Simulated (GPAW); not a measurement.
# Bands by layer and vacuum level of the (110) face of fcc Sr (8-atom slab), part 2 of 3

Aim: the bands that angle-resolved photoemission would see on the (110) face of fcc Sr (8-atom slab), and the vacuum level.

GPAW 26.7.0; DFT, PBEsol, PAW datasets of GPAW, plane waves, scalar-relativistic.

So far, work function, upper face (eV): step 2 (relaxation) 2.60.

**3. Bands by layer**

The main run: bands along the zone's path, each state's share in the top and middle regions, the DOS and the planar potential.

Contents of run.py:

```python
import json
import numpy as np
from ase import Atoms
from ase.parallel import paropen
from gpaw import GPAW, PW, FermiDirac, Mixer, MixerDif, setup_paths

setup_paths.insert(0, '.')
atoms = Atoms(['Sr', 'Sr', 'Sr', 'Sr', 'Sr', 'Sr', 'Sr', 'Sr'],
              cell=[[6.0847, 0.0, 0.0], [0.0, 4.302533, 0.0], [0.0, 0.0, 28.058864]],
              scaled_positions=[[1.0, 0.0, 0.757325], [0.5, 0.5, 0.68602], [1.0, 0.0, 0.612033], [0.5, 0.5, 0.538335], [1.0, 0.0, 0.461665], [0.5, 0.5, 0.38785], [1.0, -0.0, 0.313972], [0.5, 0.5, 0.242831]],
              pbc=(True, True, True))
params = dict(mode=PW(420),
              xc='PBEsol',
              kpts={'size': (6, 10, 1), 'gamma': True},
              occupations=FermiDirac(0.05),
              nbands=-24,
              maxiter=200,
              txt='gs.txt',
              mixer=Mixer(0.05, 8, 80))
atoms.calc = calc = GPAW(**params)
atoms.get_potential_energy()
ef = calc.get_fermi_level()
nk, ns = len(calc.get_ibz_k_points()), calc.get_number_of_spins()
out = dict(free=atoms.get_potential_energy(force_consistent=True), ef=ef, nel=calc.get_number_of_electrons(), cell=atoms.cell[:], frac=atoms.get_scaled_positions(wrap=False),
           eig=[[calc.get_eigenvalues(k, s) for k in range(nk)] for s in range(ns)], forces=atoms.get_forces(apply_constraint=False))
out['v'] = calc.get_electrostatic_potential().mean(axis=(0, 1))
out['site_potential'] = calc.get_atomic_electrostatic_potentials()
dos = calc.dos(shift_fermi_level=False)
e = ef + np.arange(-30, 12, 0.05)
out['e'], out['dos'] = e - ef, dos.raw_dos(e, width=0.15)
kpts = [[0.5, 0.0, 0.0], [0.45, 0.0, 0.0], [0.4, 0.0, 0.0], [0.35, 0.0, 0.0], ..., [0.5, 0.035714, 0.0]]  # list cut here
bands = calc.fixed_density(kpts=kpts, symmetry='off', txt='bands.txt', convergence={'bands': -6})
out['band_e'] = [[bands.get_eigenvalues(k, s) for k in range(len(kpts))] for s in range(ns)]
bands.write('bands.gpw', mode='all')
with paropen('out.json', 'w') as f:
    json.dump(out, f, default=lambda a: a.tolist())
```

Run with:

```sh
$ gpaw-setup -f PBEsol Sr > setup.log
$ OMP_NUM_THREADS=1 mpirun -n 4 gpaw python run.py > run.log
```

Numbers of over 12 decimals in the logs are rounded to 6 here.

Output:

```text
__  _  _
 | _ |_)|_||  |
 |__||  | ||/\| - 26.7.0

units:  Angstrom and eV
cores:  4
OpenMP: True

Versions:

Paths:

Git-hashes:

OMP_NUM_THREADS: 1

Environment variables:
  GPAW_CPUPY:          False
  GPAW_DEBUG:          False
  GPAW_MPI_BACKEND:    cgpaw
  GPAW_MPI_OPTIONS:    None
  GPAW_NO_C_EXTENSION: False
  GPAW_NO_GPU_MPI:     False
  GPAW_TRACE:          False
  GPAW_USE_GPUS:       False

Input parameters:
  mode=PW(ecut=420.0),
  kpts=MonkhorstPack(size=(6, 10, 1), gamma=True),
  maxiter=200,
  mixer=Pulay(name='pulay', nmaxold=8, beta=0.05, weight=80, sigma=0.015, g_ss=None),
  nbands=-24,
  occupations=Occupations(name='fermi-dirac', width=0.05, fixmagmom=False),
  xc=XC(name='PBEsol')

Diagonalizing LCAO Hamiltonian
Converting LCAO to pw mode
    .--------------.
   /|              |
  / |              |
 *  |              |
 |  |              |
 |  |              |
 |  |              |
 |  |              |
 |  |              |
 |  |              |
 |  |              |
 Sr |              |
 |  |     Sr       |
 |  |              |
 |  |              |
 |  |              |
 Sr |              |
 |  |     Sr       |
 |  |              |
 |  |              |
 |  |              |
 Sr |              |
 |  |     Sr       |
 |  |              |
 |  |              |
 |  |              |
 Sr |              |
 |  |     Sr       |
 |  |              |
 |  |              |
 |  |              |
 |  |              |
 |  |              |
 |  |              |
 |  .--------------.
 | /              /
 |/              /
 *--------------*

Atoms  # Å, Bohr magnetons
|   | symbol |        x |        y |         z |    initial magnetic moments |
|---|--------|----------|----------|-----------|-----------------------------|
| 0 |     Sr | 6.084700 | 0.000000 | 21.249679 | ( 0.0000,  0.0000,  0.0000) |
| 1 |     Sr | 3.042350 | 2.151267 | 19.248942 | ( 0.0000,  0.0000,  0.0000) |
| 2 |     Sr | 6.084700 | 0.000000 | 17.172951 | ( 0.0000,  0.0000,  0.0000) |
| 3 |     Sr | 3.042350 | 2.151267 | 15.105069 | ( 0.0000,  0.0000,  0.0000) |
| 4 |     Sr | 6.084700 | 0.000000 | 12.953795 | ( 0.0000,  0.0000,  0.0000) |
| 5 |     Sr | 3.042350 | 2.151267 | 10.882630 | ( 0.0000,  0.0000,  0.0000) |
| 6 |     Sr | 6.084700 | 0.000000 |  8.809698 | ( 0.0000,  0.0000,  0.0000) |
| 7 |     Sr | 3.042350 | 2.151267 |  6.813562 | ( 0.0000,  0.0000,  0.0000) |

Unit cell  # Å
| periodic |        x |        y |         z |   lengths |    angles |
|----------|----------|----------|-----------|-----------|-----------|
|      yes | 6.084700 | 0.000000 |  0.000000 |  6.084700 | 90.000000 |
|      yes | 0.000000 | 4.302533 |  0.000000 |  4.302533 | 90.000000 |
|      yes | 0.000000 | 0.000000 | 28.058864 | 28.058864 | 90.000000 |

Number of symmetries: 4
Symmetry operations  # r_c * U_cc + t_c -> r_c
|   | kind |            matrix            |
|---|------|------------------------------|
| 0 |  E   |  1, 0, 0,  0, 1, 0,  0, 0, 1 |
| 1 |  σ   |  1, 0, 0,  0,-1, 0,  0, 0, 1 |
| 2 |  σ   | -1, 0, 0,  0, 1, 0,  0, 0, 1 |
| 3 |  C2  | -1, 0, 0,  0,-1, 0,  0, 0, 1 |

BZ-sampling:
  Number of BZ points: 60
  Number of IBZ points: 24

  Monkhorst-Pack size: [6, 10, 1]
  Monkhorst-Pack shift: [0.083333, 0.05, 0.0]

K-points  # in reciprocal-cell coordinates
|     |                                coordinates |     weight |
|-----|--------------------------------------------|------------|
|   0 | (  0.00000000,   0.00000000,   0.00000000) | 0.01666667 |
|   1 | (  0.00000000,   0.10000000,   0.00000000) | 0.03333333 |
|   2 | (  0.00000000,   0.20000000,   0.00000000) | 0.03333333 |
|   3 | (  0.00000000,   0.30000000,   0.00000000) | 0.03333333 |
|   4 | (  0.00000000,   0.40000000,   0.00000000) | 0.03333333 |
|   5 | (  0.00000000,   0.50000000,   0.00000000) | 0.01666667 |
|   6 | (  0.16666667,   0.00000000,   0.00000000) | 0.03333333 |
|   7 | (  0.16666667,   0.10000000,   0.00000000) | 0.06666667 |
|   8 | (  0.16666667,   0.20000000,   0.00000000) | 0.06666667 |
|   9 | (  0.16666667,   0.30000000,   0.00000000) | 0.06666667 |
| ... |                                            |            |
|  23 | (  0.50000000,   0.50000000,   0.00000000) | 0.01666667 |

Plane wave coefficients: 14402
Cutoff: 420.0 eV

Spin-components: 1 (collinear spins)
Bands:           64
Projectors:      40
Spin-degeneracy: 2
Datatype:        complex128

  Storage: CPU
  Wave functions: 353_771_520 bytes (88_442_880 per core)
  Projectors: 121_608_960 bytes (30_402_240 per core)

Parallelization:
  kpt:    4
  domain: 1
  band:   1

Density:
  Valence electrons: 80.0
  Components: 1
  Grid points: [ 30  21 135]
  Charge: 0.0  # |e|

Potential:
  Grid points: [ 30  21 135]

species:
  Sr:
    name:    Strontium
    Z:       38.0
    valence: 10
    core:    28
    charge:  0.0  # [|e|]
    compensation charges:
      type: gauss
      rc: 0.40  # [Å]
      lmax: 2
    cutoffs:
      filter: 2.39  # [Å]
      core: 1.85  # [Å]
    projectors
    | kind |    occ | energy [eV] | rcut [Å] |
    |------|--------|-------------|----------|
    |   4s |  2.000 |     -40.857 |    1.291 |
    |   5s |  2.000 |      -3.535 |    1.291 |
    |   4p |  6.000 |     -22.811 |    1.291 |
    |    p |        |       4.401 |    1.291 |
    |    d |        |       0.000 |    1.254 |

    Using partial waves for Sr as LCAO basis

Reference energy: -691556.685160  # eV

eigensolver:
  PPCG
  Converge bands: occupied
  niter=2

density mixing:
  Pulay-Mixer
  Linear mixing parameters: 0.05
  Old densities: 8
  Fourier metric: weight=80, sigma=0.015

occupation numbers:
  Fermi-Dirac:
    width: 0.0500  # eV

poisson solver:
  ecut: 3360.0  # eV

xc functional:
  name: PBEsol with 2 nearest neighbor stencil

Initialization done in: 2.135 s

convergence criteria:
- Maximum [total energy] change in last 3 cyles: 0.0005 eV / valence electron
- Maximum integral of absolute [dens]ity change: 0.0001 electrons / valence electron
- Maximum integral of absolute [eigenst]ate change: 4e-08 eV^2 / valence electron
maximum number of iterations: 200

SCF iterations
|iter     |     time |      energy | eigst |  dens |
|---------|----------|-------------|-------|-------|
|iter:   1|       0s |  -12.696944 | +0.09 |       |
|iter:   2|      11s |  -13.774542 | -1.05 | -1.46 |
|iter:   3|      22s |  -14.054848 | -1.68 | -1.45 |
|iter:   4|      32s |  -13.866466 | -2.33 | -1.40 |
|iter:   5|      43s |  -13.552260 | -2.24 | -1.46 |
|iter:   6|      54s |  -13.562577 | -3.31 | -1.60 |
|iter:   7|      65s |  -13.466537 | -3.76 | -1.60 |
|iter:   8|      76s |  -13.424155 | -3.04 | -1.74 |
|iter:   9|      86s |  -13.428634 | -3.98 | -2.02 |
|iter:  10|      97s |  -13.428343c| -5.19 | -2.10 |
|iter:  11|     108s |  -13.433678c| -4.12 | -2.12 |
|iter:  12|     119s |  -13.434350c| -5.28 | -2.53 |
|iter:  13|     129s |  -13.434893c| -5.59 | -2.68 |
|iter:  14|     140s |  -13.434898c| -5.48 | -2.96 |
|iter:  15|     151s |  -13.434911c| -6.48 | -3.28 |
|iter:  16|     162s |  -13.434915c| -7.46c| -3.41 |
|iter:  17|     173s |  -13.434919c| -6.83 | -3.48 |
|iter:  18|     183s |  -13.434920c| -7.92c| -3.71 |
|iter:  19|     194s |  -13.434924c| -7.07 | -3.77 |
|iter:  20|     199s |  -13.434924c| -7.74c| -4.15c|

Converged in 20 steps
SCF loop duration: 210.063 s (10.503 s/step)
Energy contributions relative to reference atoms: (reference = -691556.685160)

Energy contributions:
  Kinetic:         -12.320359
  Coulomb:          23.744898
  Zero:             -1.231912
  External:          0.000000
  Xc:              -23.578496
  Entropy:          -0.098109
  Spinorbit:         0.000000
  ----------------------------
  Free energy:     -13.483978
  Extrapolated:    -13.434924

dipole moment: (-95.779291, -67.726192, 0.000222)  # |e|*Ang

Fermi level: 1.121
Eigenvalues  # (at kpt = [0.000, 0.000, 0.000])
| band index |      eig [eV] | occ [0-2] |
|------------|---------------|-----------|
|          0 |       -36.029 |     2.000 |
|        ... |               |           |
|         32 |        -2.435 |     2.000 |
|         33 |        -2.085 |     2.000 |
|         34 |        -1.500 |     2.000 |
|         35 |        -0.760 |     2.000 |
|         36 |         0.062 |     2.000 |
|         37 |         0.562 |     2.000 |
|         38 |         0.806 |     1.996 |
|         39 |         0.873 |     1.986 |
|         40 |         1.322 |     0.035 |
|         41 |         1.330 |     0.030 |
|         42 |         1.514 |     0.001 |
|         43 |         1.817 |     0.000 |
|         44 |         1.855 |     0.000 |
|         45 |         1.946 |     0.000 |
|         46 |         1.974 |     0.000 |
|         47 |         1.996 |     0.000 |
|        ... |               |           |
|         63 |         3.854 |     0.000 |

No gap
No difference between direct/indirect transitions

Forces  # eV/Ang
|       x |       y |        z |
|---------|---------|----------|
| 0.00000 | 0.00000 |  0.01551 |  # Sr   0
| 0.00000 | 0.00000 | -0.02778 |  # Sr   1
| 0.00000 | 0.00000 |  0.00805 |  # Sr   2
| 0.00000 | 0.00000 | -0.07265 |  # Sr   3
| 0.00000 | 0.00000 |  0.06960 |  # Sr   4
| 0.00000 | 0.00000 | -0.00116 |  # Sr   5
| 0.00000 | 0.00000 |  0.02997 |  # Sr   6
| 0.00000 | 0.00000 | -0.02217 |  # Sr   7

Force computation time: 1.056  # s
```

The job ended after 21 min (4 MPI ranks of Arm Neoverse V1, shared host).

Numbers from this step:

* free energy: -13.48 eV
* Fermi energy: 1.121 eV
* work function, upper face: 2.607 eV
* work function, lower face: 2.607 eV
* DOS at the Fermi level: 11.72 states/eV/cell

A(k,E), total over k along the path and E. Zero: Fermi level.

Values in eV⁻¹, 12 rows by 16 columns, each cell a mean:
```
 6.5  6.6  5.6  4.9  5.5  5.8  5.2  4.9  5.0  5.5  5.4  5.3  5.7  7.4  8.2  6.7
 6.0  6.2  7.4  8.2  8.6  9.6 10.5 10.9 10.4  8.5  7.5  7.6  9.0  8.8  6.8  6.1
 3.3  3.5  4.3  4.8  5.0  5.4  5.9  4.8  4.9  7.1  9.2  9.3  6.8  3.9  3.2  3.3
 2.2  3.3  3.2  2.5  2.2  2.0  2.6  4.9  5.6  5.4  4.7  4.5  4.4  3.9  2.9  2.2
 4.2  2.7  1.6  1.4  1.5  1.6  2.0  2.4  2.1  1.6  1.0  1.0  2.3  4.0  4.4  4.2
 2.8  2.0  1.6  1.5  1.6  1.9  1.7  0.5  0.3  0.3  0.3  0.3  0.4  0.8  2.0  2.9
 0.5  1.3  1.9  1.9  1.8  1.1  0.3  0.2  0.2  0.2  0.1  0.1  0.2  0.2  0.3  0.4
 0.2  0.2  0.4  0.5  0.3  0.2  0.1  0.1  0.1  0.1  0.1  0.1  0.1  0.1  0.1  0.2
 0.1  0.1  0.1  0.1  0.1  0.1  0.1  0.1  0.1  0.1  0.1  0.1  0.1  0.1  0.1  0.1
 0.1  0.1  0.1  0.1  0.1  0.1  0.1  0.0  0.0  0.0  0.0  0.0  0.0  0.1  0.1  0.1
 0.0  0.0  0.0  0.0  0.0  0.0  0.0  0.0  0.0  0.0  0.0  0.0  0.0  0.0  0.0  0.0
 0.0  0.0  0.0  0.0  0.0  0.0  0.0  0.0  0.0  0.0  0.0  0.0  0.0  0.0  0.0  0.0
```
Columns: k along the path (Å⁻¹) from 0 to 2.49; rows upwards: E (eV) from -7.7 to 1.92.

A(k,E), top over k along the path and E. Zero: Fermi level.

Ten even steps from '0' (0.01 eV⁻¹) to '9' (3.03 eV⁻¹), each cell a mean:
```
765554445543333334555555678877
567765556777655565555555677665
555678888888998877767777887655
544444455688999999988888865555
333334444445433334678875333333
111233332222344444444443321111
123322111111234444433333333211
333211111111122322111123333333
432111111111111000000000133444
322111111111100000000000001233
111111111111000000000000000001
001111111100000000000000000000
000001110000000000000000000000
000000000000000000000000000000
000000000000000000000000000000
000000000000000000000000000000
000000000000000000000000000000
000000000000000000000000000000
000000000000000000000000000000
000000000000000000000000000000
000000000000000000000000000000
000000000000000000000000000000
```
Columns: k along the path (Å⁻¹) from 0 to 2.49; rows upwards: E (eV) from -7.7 to 1.92.

A(k,E), middle over k along the path and E. Zero: Fermi level.

Ten even steps from '0' (0.01 eV⁻¹) to '9' (4.53 eV⁻¹), each cell a mean:
```
443333233322221112332223335654
234443333344456665433223465332
443345666666788864444446776544
333444555677776678766677643333
112223333344322224689975322111
001122222222343334443333321000
112221111111234444333332332211
332210000111123433322233322333
232111111111111110000001233222
321100000111110000000000012333
111111111111000000000000000011
001111111110000000000000000000
000011111000000000000000000000
000000000000000000000000000000
000000000000000000000000000000
000000000000000000000000000000
000000000000000000000000000000
000000000000000000000000000000
000000000000000000000000000000
000000000000000000000000000000
000000000000000000000000000000
000000000000000000000000000000
```
Columns: k along the path (Å⁻¹) from 0 to 2.49; rows upwards: E (eV) from -7.7 to 1.92.

Peaks of A(k,E) at the labelled points: for each region the eleven nearest the zero at most, each over 6 % of that point's highest, and the highest may be left out; weight and spread sum the levels within three half widths or 0.3 eV, so near peaks share levels. Peaks of the spectral function, the first 40 of 74 rows:

```csv
point,weight on,E (eV),A (1/eV),weight near the peak,rms spread of levels (eV)
X,total,-2.08,5.083,6,0.299
X,total,-1.62,4.735,6,0.346
X,total,-1.24,4.335,4,0.204
X,total,0.14,5.013,4,0.157
X,total,0.42,5.648,6,0.274
X,total,1.06,6.907,6,0.195
X,top,-2.06,1.417,1.582,0.281
X,top,-1.62,1.412,1.708,0.332
X,top,-1.24,1.032,1.071,0.2
X,top,0.12,1.62,1.259,0.156
X,top,0.4,1.611,1.828,0.28
X,top,0.78,1.682,2.291,0.334
X,top,1.22,2.148,1.747,0.215
X,top,1.92,2.981,1.933,0.078
X,middle,-2.34,2.022,1.415,0.124
X,middle,-1.62,1.519,1.798,0.322
X,middle,-1.22,1.644,1.447,0.202
X,middle,0.42,1.815,1.623,0.244
X,middle,1,2.437,2.438,0.269
Γ,total,-3.52,2.184,2,0.175
Γ,total,-3.22,2.294,3,0.386
Γ,total,-2.62,2.085,2,0.293
Γ,total,-1.88,2.069,1,0
Γ,total,-1.04,2.45,2,0.25
Γ,total,-0.28,4.841,5,0.302
Γ,total,0.26,6.07,9,0.42
Γ,total,0.86,10.65,9,0.208
Γ,total,1.56,4.916,7,0.426
Γ,top,-3.2,0.667,0.793,0.361
Γ,top,-2.62,0.645,0.651,0.293
Γ,top,-1.88,0.531,0.25,0
Γ,top,-1.04,0.66,0.421,0.236
Γ,top,-0.28,1.449,1.42,0.277
Γ,top,0.22,1.556,1.851,0.395
Γ,top,0.92,2.902,2.592,0.246
Γ,top,1.58,1.419,1.961,0.417
Γ,middle,-3.54,0.983,0.693,0.143
Γ,middle,-2.62,0.698,0.494,0.268
Γ,middle,-1.88,0.711,0.352,0
Γ,middle,-1.02,0.698,0.785,0.23
```

The planar mean, electrostatic potential oscillates, so the rows of the table below give means over windows of 2.08 Å about each position, cut where the curve ends. Its maxima inside the range that stand out by 2 % of the span (Å: eV): 7.8: -1.47, 9.9: -0.958, 12.0: -1.04, 14.0: -0.733, 16.1: -1.05, 18.2: -0.946, 20.3: -1.45. Its minima: 6.9: -7.10, 8.8: -6.76, 10.9: -6.80, 13.0: -6.77, 15.1: -6.77, 17.1: -6.81, 19.2: -6.76, 21.2: -7.09.

From the Fermi level. Planar mean, electrostatic potential against z; means over each step:

z (Å), planar mean, electrostatic potential (eV) and a bar from the least value:
```
     1.04       2.61 ##############################
     3.12       2.57 ##############################
     5.20       1.22 ########################
     7.28      -3.89 
     9.36      -3.51 ##
    11.44      -3.56 ##
    13.52      -3.36 ##
    15.60      -3.55 ##
    17.68      -3.51 ##
    19.76      -3.78 #
    21.84      -2.59 ######
    23.92       2.36 #############################
    26.00       2.60 ##############################
```

The DOS has structure finer than the step of the table below, so its rows give means over 0.5 eV, whole bins alone (the curve runs from -20.6 to 1.75 eV). Peaks (eV: height): -19.15: 42.8, -18.55: 113, 0.45: 20.9.

The DOS by E, zero at the Fermi level; means over each step:

```csv
E (eV),DOS (states/eV/cell)
-20.0,0
-19.5,4.51
-19.0,21.6
-18.5,68.6
-18.0,1.31
-17.5,0
-17.0,0
-16.5,0
-16.0,0
-15.5,0
-15.0,0
-14.5,0
-14.0,0
-13.5,0
-13.0,0
-12.5,0
-12.0,0
-11.5,0
-11.0,0
-10.5,0
-10.0,0
-9.5,0
-9.0,0
-8.5,0
-8.0,0
-7.5,0
-7.0,0
-6.5,0
-6.0,0
-5.5,0
-5.0,0
-4.5,0
-4.0,0.00360
-3.5,0.575
-3.0,1.68
-2.5,2.66
-2.0,3.60
-1.5,5.01
-1.0,6.97
-0.5,7.33
0.0,11.1
0.5,19.5
1.0,19.0
1.5,13.1
```

Electrostatic potential energy averaged over the atom's compensation charge by atom:

```csv
atom,electrostatic potential energy averaged over the atom's compensation charge (eV)
Sr1,-99.2
Sr2,-98.5
Sr3,-98.4
Sr4,-98.5
Sr5,-98.5
Sr6,-98.4
Sr7,-98.5
Sr8,-99.2
```

States with weight above 0.08 nearest the zero at X of the zone, within the window kept, -3.6 to 1.9 eV (levels that the program groups as degenerate share a row):

```csv
E (eV),"weight, total","weight, top","weight, middle"
-1.62,2.00,0.64,0.63
-1.22,2.00,0.43,0.81
0.10,2.00,0.71,0.31
0.41,1.00,0.26,0.37
0.41,1.00,0.29,0.37
0.77,1.00,0.40,0.28
0.77,1.00,0.17,0.29
1.03,2.00,0.24,1.10
1.24,2.00,0.93,0.02
1.86,2.00,0.71,0.50
```

States with weight above 0.08 nearest the zero at Γ of the zone, within the window kept, -3.6 to 1.9 eV (levels that the program groups as degenerate share a row):

```
E (eV)  weight, total  weight, top  weight, middle
 -0.56           1.00         0.14            0.55
 -0.32           1.00         0.34            0.28
 -0.25           1.00         0.34            0.14
  0.20           1.00         0.27            0.25
  0.21           1.00         0.33            0.32
  0.39           1.00         0.09            0.65
  0.70           1.00         0.26            0.34
  0.73           1.00         0.22            0.30
  0.83           1.00         0.23            0.36
  0.85           1.00         0.27            0.39
```

States with weight above 0.08 nearest the zero at Y of the zone, within the window kept, -3.6 to 1.9 eV (levels that the program groups as degenerate share a row):

```
E (eV)  weight, total  weight, top  weight, middle
 -0.79           2.00         0.46            0.97
 -0.47           2.00         0.66            0.44
  0.36           1.00         0.03            0.39
  0.36           1.00         0.45            0.39
  0.48           1.00         0.15            0.29
  0.48           1.00         0.31            0.28
  0.50           2.00         0.97            0.01
  0.69           2.00         0.31            1.21
  0.85           2.00         0.77            0.28
  1.06           2.00         0.22            1.01
```

States with weight above 0.08 nearest the zero at S of the zone, within the window kept, -3.6 to 1.9 eV (levels that the program groups as degenerate share a row):

| E (eV) | weight, total | weight, top | weight, middle |
| --- | --- | --- | --- |
| -0.68 | 2.00 | 0.62 | 0.32 |
| -0.08 | 2.00 | 0.61 | 0.75 |
| -0.07 | 1.00 | 0.01 | 0.07 |
| -0.07 | 1.00 | 0.73 | 0.08 |
| -0.01 | 2.00 | 0.21 | 1.11 |
| 0.01 | 2.00 | 0.15 | 1.48 |
| 0.38 | 2.00 | 0.78 | 0.36 |
| 0.51 | 2.00 | 0.49 | 0.68 |
| 0.78 | 2.00 | 0.64 | 0.49 |
| 1.03 | 2.00 | 0.67 | 0.54 |

The largest force component on a free atom is 0.030 eV/Å, so the atoms are at rest for these settings too.

[end of part 2 of 3]

[Logs are printed without paths, hosts, clocks, repeated set-up lines and the standing remarks that a program may print on its own settings, such as how far it seeks lower states.]

[Hosts, paths, dates, database ids (printed as entryN), source tags and the programs' standing remarks are cut or masked in the printed files.]

[Maps of the electrostatic potential energy from the unnamed code leave out the sawtooth potential of an applied field or a dipole correction, so their vacuum need not be flat; work functions include it.]
